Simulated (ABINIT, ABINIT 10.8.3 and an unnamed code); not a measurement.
## SrTiO3 (Tausonite): Bethe-Salpeter spectra with ABINIT

Aim: follow the lowest exciton of SrTiO3 (Tausonite) as the mesh is refined.

Calculated with ABINIT 10.8.3 and the unnamed code; PBE and many-body steps on it, plane waves.

### Step 1. The structure

Symmetry: Pm-3m, No. 221, cubic system. Conventional cell: a = 3.905 Å, b = 3.905 Å, c = 3.905 Å, α = 90.00°, β = 90.00°, γ = 90.00°. Sr has 12 O at 2.76 Å nearest. Nearest to Ti lie 6 O at 1.95 Å. Nearest to O lie 2 Ti at 1.95 Å and 4 Sr at 2.76 Å. Farther neighbours and most contacts between anions are not listed.

The cell and positions come from the Crystallography Open Database and are kept as given unless a step says otherwise.

### Step 2. Empty states on the mesh, 4×4×4 mesh, 143 bands

This step: ABINIT 10.8.3; DFT, PBE, plane waves, norm-conserving pseudopotentials.

The sums over transitions need many empty states on a uniform mesh; this step solves for them.

The input, run.abi:

```
acell 3*1.0 Angstrom
rprim 
  3.905280000000 0.000000000000 0.000000000000
  0.000000000000 3.905280000000 0.000000000000
  0.000000000000 0.000000000000 3.905280000000
ntypat 3
znucl 38 22 8
natom 5
typat 1 2 3 3 3
xred 
  0.500000000000 0.500000000000 0.500000000000
  0.000000000000 0.000000000000 0.000000000000
  0.500000000000 0.000000000000 0.000000000000
  0.000000000000 0.500000000000 0.000000000000
  0.000000000000 0.000000000000 0.500000000000
pp_dirpath "pseudos"
pseudos "Sr.upf, Ti.upf, O.upf"
ecut 38
ngkpt 4 4 4
nshiftk 1
shiftk 0 0 0
kptopt 1
chksymbreak 0
irdden 1
istwfk *1
nband 143
prtvol 0
optdriver 6
gwr_task "HDIAGO"
paral_kgb 0
occopt 1
indata_prefix "in"
outdata_prefix "out"
tmpdata_prefix "tmp"
```

The run is started by

```
> OMP_NUM_THREADS=1 mpirun -n 8 abinit run.abi > log
```

Numbers of over 12 decimals in the logs are rounded to 6 here.

What it wrote:

```text
.Version 10.8.3 of ABINIT. v10.8.2 released Aug 2026.

 Symmetries : space group Pm -3 m (#221); Bravais cP (primitive cubic)
[... echo of the input left out ...]
== DATASET  1 ==================================================================
-   mpi_nproc: 8, omp_nthreads: 1 (-1 if OMP is not activated)

--- !DatasetInfo
iteration_state: {dtset: 1, }
dimensions: {natom: 5, nkpt: 10, mband: 143, nsppol: 1, nspinor: 1, nspden: 1, mpw: 4632, }
cutoff_energies: {ecut:  38.0, pawecutdg:  -1.0, }
[...]
Indirect band gap semiconductor
 Fundamental gap:     1.908 (eV)
   VBM:     6.925 (eV) at k: [ 5.0000E-01,  5.0000E-01,  5.0000E-01]
   CBM:     8.833 (eV) at k: [ 0.0000E+00,  0.0000E+00,  0.0000E+00]
 Direct gap:         2.263 (eV) at k: [ 0.0000E+00,  0.0000E+00,  0.0000E+00]

== END DATASET(S) ==============================================================
================================================================================

 -outvars: echo values of variables after computation  --------
           etotal      0.0000000000E+00
            nband         143
             nkpt          10
          spgroup         221
 [... the other variables as echoed above ...]

 Calculation completed.
```

This step gave:

```
gap                                                           : 1.908 eV
k of the valence top                                          : 0.5, 0.5, 0.5
k of the conduction bottom                                    : 0, 0, 0
least direct gap                                              : 2.263 eV
k points computed                                             : 10
lowest point of the top converged band, above the valence top : 77.5025 eV
```

On this mesh the gap is 1.908 eV.

The density comes from a self-consistent run that is not shown.

### Step 3. Screening, 4×4×4 mesh, 135 bands, screening to 149.7 eV

The RPA dielectric matrix is built and inverted for each q.

This step: RPA screening on PBE, plane waves, norm-conserving pseudopotentials.

Changes to run.abi since step 2:

```diff
@@ -23,10 +23,11 @@
 chksymbreak 0
-irdden 1
 istwfk *1
-nband 143
-prtvol 0
-optdriver 6
-gwr_task "HDIAGO"
-paral_kgb 0
 occopt 1
+irdwfk 1
+optdriver 3
+nband 135
+ecuteps 5.5
+inclvkb 2
+awtr 1
+symchi 1
 indata_prefix "in"
```

What it wrote:

```text
.Version 10.8.3 of ABINIT. v10.8.2 released Aug 2026.

 Symmetries : space group Pm -3 m (#221); Bravais cP (primitive cubic)
[... echo of the input left out ...]
== DATASET  1 ==================================================================
-   mpi_nproc: 8, omp_nthreads: 1 (-1 if OMP is not activated)

--- !DatasetInfo
iteration_state: {dtset: 1, }
dimensions: {natom: 5, nkpt: 10, mband: 135, nsppol: 1, nspinor: 1, nspden: 1, mpw: 4632, }
cutoff_energies: {ecut:  38.0, pawecutdg:  -1.0, }
[...]
--------------------------------------------------------------------------------
[... chi0 elements left out ...]
 For q-point:  0.000010 0.000020 0.000030
  dielectric constant =   6.4019
  dielectric constant without local fields =   6.7713

  Average fulfillment of the sum rule on Im[epsilon] for q-point    1 :     66.37  [%]
[... wings left out ...]
  q-point number  2        q = ( 0.250000, 0.000000, 0.000000) [r.l.u.]
--------------------------------------------------------------------------------
[... chi0 elements left out ...]
  Average fulfillment of the sum rule on Im[epsilon] for q-point    2 :     76.89  [%]

 [... 8 further q-points ...]
```

This step gave:

```yaml
eps_infinity_with_local_fields_on_this_mesh_along_the_program_s_q_direction: 6.402
the_same_without_local_fields: 6.771
plasma_frequency: 30.43 eV
plane_waves_in_the_screening_matrix: 251
```

Local fields lower ε∞ by 5 %. On a Γ-centred mesh this coarse the value itself is usually too large, while a short band sum pulls it down.

### Step 4. Self-energy, 4×4×4 mesh, 135 bands, screening to 149.7 eV

The self-energy is evaluated for the states that the input lists, and the levels follow from it, in one-shot runs by the linearised quasiparticle equation.

This step: G0W0 on PBE, plane waves, norm-conserving pseudopotentials.

Changes to run.abi since step 3:

```diff
@@ -26,8 +26,17 @@
 irdwfk 1
-optdriver 3
+optdriver 4
 nband 135
+gwcalctyp 0
+ecutsigx 38
+symsigma 1
+nkptgw 2
+kptgw 
+  0.5000000000 0.5000000000 0.5000000000
+  0.0000000000 0.0000000000 0.0000000000
+bdgw 
+  18 23
+  18 23
 ecuteps 5.5
-inclvkb 2
-awtr 1
-symchi 1
+irdscr 1
+ppmodel 1
 indata_prefix "in"
```

What it wrote:

```text
.Version 10.8.3 of ABINIT. v10.8.2 released Aug 2026.

 Symmetries : space group Pm -3 m (#221); Bravais cP (primitive cubic)
[... echo of the input left out ...]
== DATASET  1 ==================================================================
-   mpi_nproc: 8, omp_nthreads: 1 (-1 if OMP is not activated)

--- !DatasetInfo
iteration_state: {dtset: 1, }
dimensions: {natom: 5, nkpt: 10, mband: 135, nsppol: 1, nspinor: 1, nspden: 1, mpw: 4632, }
cutoff_energies: {ecut:  38.0, pawecutdg:  -1.0, }
[...]
Band     E0 <VxcDFT>   SigX SigC(E0)      Z dSigC/dE  Sig(E)    E-E0       E
[...]
22   8.833 -18.883 -11.450  -5.484   0.781  -0.280 -17.360   1.523  10.356
       23   8.833 -18.883 -11.450  -5.484   0.781  -0.280 -17.360   1.523  10.356

== END DATASET(S) ==============================================================
================================================================================

 -outvars: echo values of variables after computation  --------
           etotal      0.0000000000E+00
            nband         135
             nkpt          10
          spgroup         221
 [... the other variables as echoed above ...]

 Calculation completed.
```

Numbers from this step:

* G0W0 gap on the points computed: 3.481 eV
* starting gap on the mesh: 1.908 eV
* k of the valence top: 0.5, 0.5, 0.5
* k of the conduction bottom: 0, 0, 0
* least direct G0W0 gap on the computed points: 3.848 eV

The gap on the mesh goes from 1.91 eV to 3.48 eV, a correction of +1.57 eV.

The gap opens by 1.573 eV; the next steps shift the empty bands rigidly by 1.573 eV.

### Step 5. RPA with local fields (no direct term)

Light makes an electron and a hole together. The Bethe-Salpeter equation adds their screened attraction and their exchange, in a window of bands around the gap.

This step: Bethe-Salpeter equation on PBE with a scissors shift, plane waves, norm-conserving pseudopotentials.

Changes to run.abi since step 4:

```diff
@@ -26,17 +26,19 @@
 irdwfk 1
-optdriver 4
-nband 135
-gwcalctyp 0
-ecutsigx 38
-symsigma 1
-nkptgw 2
-kptgw 
-  0.5000000000 0.5000000000 0.5000000000
-  0.0000000000 0.0000000000 0.0000000000
-bdgw 
-  18 23
-  18 23
-ecuteps 5.5
+optdriver 99
+bs_calctype 1
+mbpt_sciss 1.573 eV
+bs_loband 15
+nband 26
+bs_exchange_term 1
+bs_coulomb_term 0
+bs_coupling 0
+bs_algorithm 2
+bs_freq_mesh 0 10 0.1 eV
+zcut 0.15 eV
+ecuteps 4
+ecutwfn 19
+inclvkb 2
 irdscr 1
-ppmodel 1
+bs_haydock_niter 300
+bs_haydock_tol -0.02 0
 indata_prefix "in"
```

What it wrote:

```text
.Version 10.8.3 of ABINIT. v10.8.2 released Aug 2026.

 Symmetries : space group Pm -3 m (#221); Bravais cP (primitive cubic)
[... echo of the input left out ...]
== DATASET  1 ==================================================================
-   mpi_nproc: 8, omp_nthreads: 1 (-1 if OMP is not activated)

--- !DatasetInfo
iteration_state: {dtset: 1, }
dimensions: {natom: 5, nkpt: 10, mband: 26, nsppol: 1, nspinor: 1, nspden: 1, mpw: 1622, }
cutoff_energies: {ecut:  19.0, pawecutdg:  -1.0, }
electrons: {nelect:   4.00000000E+01, charge:   0.00000000E+00, occopt:   1.00000000E+00, tsmear:   1.00000000E-02, }

 Exciton: Calculation of dielectric properties by solving the Bethe-Salpeter equation
 in frequency domain and reciprocal space on a transitions basis set.
 Based on a program developed by L. Reining, V. Olevano, F. Sottile,
 S. Albrecht, and G. Onida. Incorporated in ABINIT by M. Giantomassi.

.Using double precision arithmetic ; gwpc =  8

[... cell and pseudopotentials left out ...]
--------------------------------------------------------------------------------

 ==== K-mesh for the wavefunctions ====
 Number of points in the irreducible wedge :    10
[... list of points left out ...]
 Together with 48 symmetry operations and time-reversal symmetry
 yields    64 points in the full Brillouin Zone.

 ==== Q-mesh for the screening function ====
 Number of points in the irreducible wedge :    10
[... list of points left out ...]
 Together with 48 symmetry operations and time-reversal symmetry
 yields    64 points in the full Brillouin Zone.

 vcoul_init : cutoff-mode = AUXILIARY_FUNCTION
 q-points for optical limit:   1
     1)      0.000010    0.000020    0.000030
 setmesh: FFT mesh size selected  =    24x   24x   24
          total number of points  =        13824

 ==== Fundamental parameters for the solution of the Bethe-Salpeter equation: ====
 Algorithm: Haydock technique.
 Dimension of the v, W matrices,  npweps  = 171
 Cutoff for the wavefunctions,    npwwfn  = 1575
 Number of k-points in the IBZ,   nkibz   = 10
 Highest empty band included,     nband   = 26
 === Spin UP ===
 Number of resonant transitions          2304
 Lowest occupied state                   15
 Highest occupied state                  20
 Lowest unoccupied state                 21
 Highest unoccupied state                26
 Minimum frequency [eV]           Emin    =   0.00
 Maximum frequency [eV]           Emax    =  10.00
 Frequency step [eV]              dE      =   0.10
 Lorentzian broadening [eV]       eta     =   0.15
 RPA L0 with KS energies and KS wavefunctions
 Scissors operator energy [eV] =          1.57
 Local fields effects (v term) included
 Excitonic effects (W term) excluded
 Resonant-only calculation (Hermitian case)

 Calculating epsilon_Macro(q-->0,w), along the following directions:
 q = (  1.174549  0.000000  0.000000) [r.l.u.]
 q = (  0.000000  1.174549  0.000000) [r.l.u.]
 q = (  0.000000  0.000000  1.174549) [r.l.u.]
 q = (  1.174549  0.000000  0.000000) [r.l.u.]
 q = (  0.000000  1.174549  0.000000) [r.l.u.]
 q = (  0.000000  0.000000  1.174549) [r.l.u.]
 Number of electrons calculated from density =   39.9718; Expected =   40.0000
 average of density, n =  0.099449
 r_s =    1.3390
 omega_plasma =   30.4198 [eV]

. Writing resonant excitonic Hamiltonian on file out_BSR; file size=   0.04 [Gb].
 Writing KS-RPA macroscopic dielectric function without local fields to file: out_RPA_NLF_MDF
 Writing GW-RPA macroscopic dielectric function without local fields to file: out_GW_NLF_MDF
 >>> Haydock algorithm converged twice within haydock_tol=  -2.00E-02 after less than 100 iterations.
 >>> Haydock algorithm converged twice within haydock_tol=  -2.00E-02 after less than 100 iterations.
 >>> Haydock algorithm converged twice within haydock_tol=  -2.00E-02 after less than 100 iterations.
 >>> Haydock algorithm converged twice within haydock_tol=  -2.00E-02 after less than 100 iterations.
 >>> Haydock algorithm converged twice within haydock_tol=  -2.00E-02 after less than 100 iterations.
 >>> Haydock algorithm converged twice within haydock_tol=  -2.00E-02 after less than 100 iterations.
 Writing EXC Macroscopic dielectric function to file: out_EXC_MDF

 Macroscopic dielectric function:
 omega [eV] <KS_RPA_nlf>  <GW_RPA_nlf>  <BSE>
   0.0000   5.0588   0.0000   3.9633   0.0000   3.9271   0.0000
   0.1000   5.0615   0.0083   3.9642   0.0027   3.9279   0.0026
   0.2000   5.0698   0.0168   3.9669   0.0054   3.9305   0.0052
   0.3000   5.0837   0.0254   3.9713   0.0081   3.9348   0.0078
   0.4000   5.1034   0.0344   3.9776   0.0108   3.9409   0.0104
   0.5000   5.1292   0.0438   3.9857   0.0136   3.9487   0.0131
   0.6000   5.1613   0.0539   3.9957   0.0165   3.9583   0.0159
   0.7000   5.2004   0.0648   4.0076   0.0194   3.9698   0.0187
   0.8000   5.2469   0.0767   4.0215   0.0225   3.9832   0.0217
   0.9000   5.3015   0.0899   4.0375   0.0256   3.9986   0.0247

== END DATASET(S) ==============================================================
================================================================================

 -outvars: echo values of variables after computation  --------
           etotal      0.0000000000E+00
            nband          26
             nkpt          10
          spgroup         221
 [... the other variables as echoed above ...]

 Calculation completed.
```

This step gave:

| Quantity | Value |
| --- | --- |
| direct gap of the transition levels | 3.836 eV |
| transitions in the window | 2304 |

The ε₂ has structure finer than the step of the table below, so its rows give means over 0.5 eV, whole bins alone (the curve runs from 0 to 10 eV). Peaks (eV: height): BSE 4.20: 5.31, 6.10: 11.0, 8.00: 6.34; no electron-hole interaction 4.20: 5.53, 6.10: 11.2, 8.00: 6.00, 9.80: 3.34; Kohn-Sham, no shift 2.60: 5.64, 4.50: 11.2, 6.10: 6.15, 8.20: 3.36.

Mean over the three Cartesian directions of q; broadening 0.15 eV; transition window only. Limits: finite bands, cutoff and mesh; no spin-orbit coupling; coarse k mesh. ε₂ against photon energy; means over each step:

```
photon energy (eV)     BSE  no electron-hole interaction  Kohn-Sham, no shift
               0.5  0.0132                        0.0137               0.0446
               1.0  0.0281                        0.0291                0.108
               1.5  0.0469                        0.0487                0.245
               2.0  0.0739                        0.0771                 1.02
               2.5   0.120                         0.126                 4.03
               3.0   0.224                         0.237                 3.43
               3.5   0.738                         0.800                 1.97
               4.0    3.37                          3.62                 5.98
               4.5    3.75                          3.82                 9.69
               5.0    1.76                          1.89                 6.34
               5.5    4.66                          5.30                 2.59
               6.0    9.04                          9.55                 4.61
               6.5    7.65                          6.98                 4.53
               7.0    3.03                          2.83                 2.37
               7.5    4.20                          4.21                 1.89
               8.0    5.26                          4.96                 2.91
               8.5    2.54                          2.42                 2.33
               9.0    1.99                          1.93                0.872
               9.5    2.70                          2.73                 1.04
```

### Step 6. Dielectric constant by perturbation theory

This step: unnamed code; DFT, PBE, linear response to an electric field, plane waves, PAW.

ε∞ sets how strongly the crystal screens. Perturbation theory gives it with local fields and without a sum over empty bands.

The input, input.yaml:

```yaml
crystal:
  lattice:
    - [3.90528, 0.0, 0.0]
    - [0.0, 3.90528, 0.0]
    - [0.0, 0.0, 3.90528]
  atoms:
    - { symbol: Sr, position: [0.5, 0.5, 0.5] }
    - { symbol: Ti, position: [0.0, 0.0, 0.0] }
    - { symbol: O, position: [0.5, 0.0, 0.0] }
    - { symbol: O, position: [0.0, 0.5, 0.0] }
    - { symbol: O, position: [0.0, 0.0, 0.5] }
kpoints:
  mp_grid: { grid: [6, 6, 6] }
hamiltonian:
  xc: pbe
scf:
  occupations: { method: fixed }
dielectric: {}
```

The run is started by

```
> dft run input.yaml --threads 8 --pin off --max-ram 14745MiB --backend cpu --events-out ev --progress --plain --runs-dir out
```

What it wrote:

```text
Engine: dft, aarch64-unknown-linux-gnu
Pseudopotentials: kind: paw
Pseudopotential: Sr, paw, valence charge 10, recommended cutoff 420 eV (normal), Sr.paw
Pseudopotential: Ti, paw, valence charge 12, recommended cutoff 420 eV (normal), Ti.paw
Pseudopotential: O, paw, valence charge 6, recommended cutoff 420 eV (normal), O.paw
Functional definition: PBE
  parameter kappa = 0.804
  parameter beta = 0.066725
[...]
site 2:
[...]
site 3:
[...]
-0.00000    0.00000   -2.02799
    site 4:
        -2.02799    0.00000    0.00000
        -0.00000   -2.02799    0.00000
        -0.00000    0.00000   -5.80957
  Z* charge neutrality: 4.732e-3 e pre-enforcement
  solved inside a basis spanned on kpoints, on 8×8×8 k-points, its susceptibility summed on 10×10×10: ε∞ is read to err by 2.0e-2, Z* by 3.1e-2 e (field_mesh: kpoints solves on kpoints); Z* is corrected for what the basis lacks
[key lines of the parts left out:]
SCF converged after 8 iterations
Free energy (F): -7754.468179 eV
Fermi energy:    9.991411 eV
```

The job ended after 8.4 s (8 threads; peak memory 0.6 GiB; 56 s of CPU time).

The field response gives a mean ε∞ of 6.24, which the model screening below takes as its input.

[end of part 1 of 3]

[Paths, hosts, dates, memory and timing lines, banners, echoed tables and standing remarks are left out of the program output.]

[Logs are printed without paths, hosts, clocks, repeated set-up lines and the standing remarks that a program may print on its own settings, such as how far it seeks lower states.]

[Runs of the session that timed out or met a known fault of the program may be left out.]

[Hosts, paths, dates, database ids (printed as entryN), source tags and the programs' standing remarks are cut or masked in the printed files.]

[G0W0 gaps are taken among the corrected bands and points alone; a level outside them can change the order at an edge.]

[Where the unnamed code stands beside ABINIT at settings called matched, ABINIT's density can come from a denser mesh and the files from another edition; pairs whose starting gaps differed by over 0.03 eV were left out, so agreement reads better than it is.]
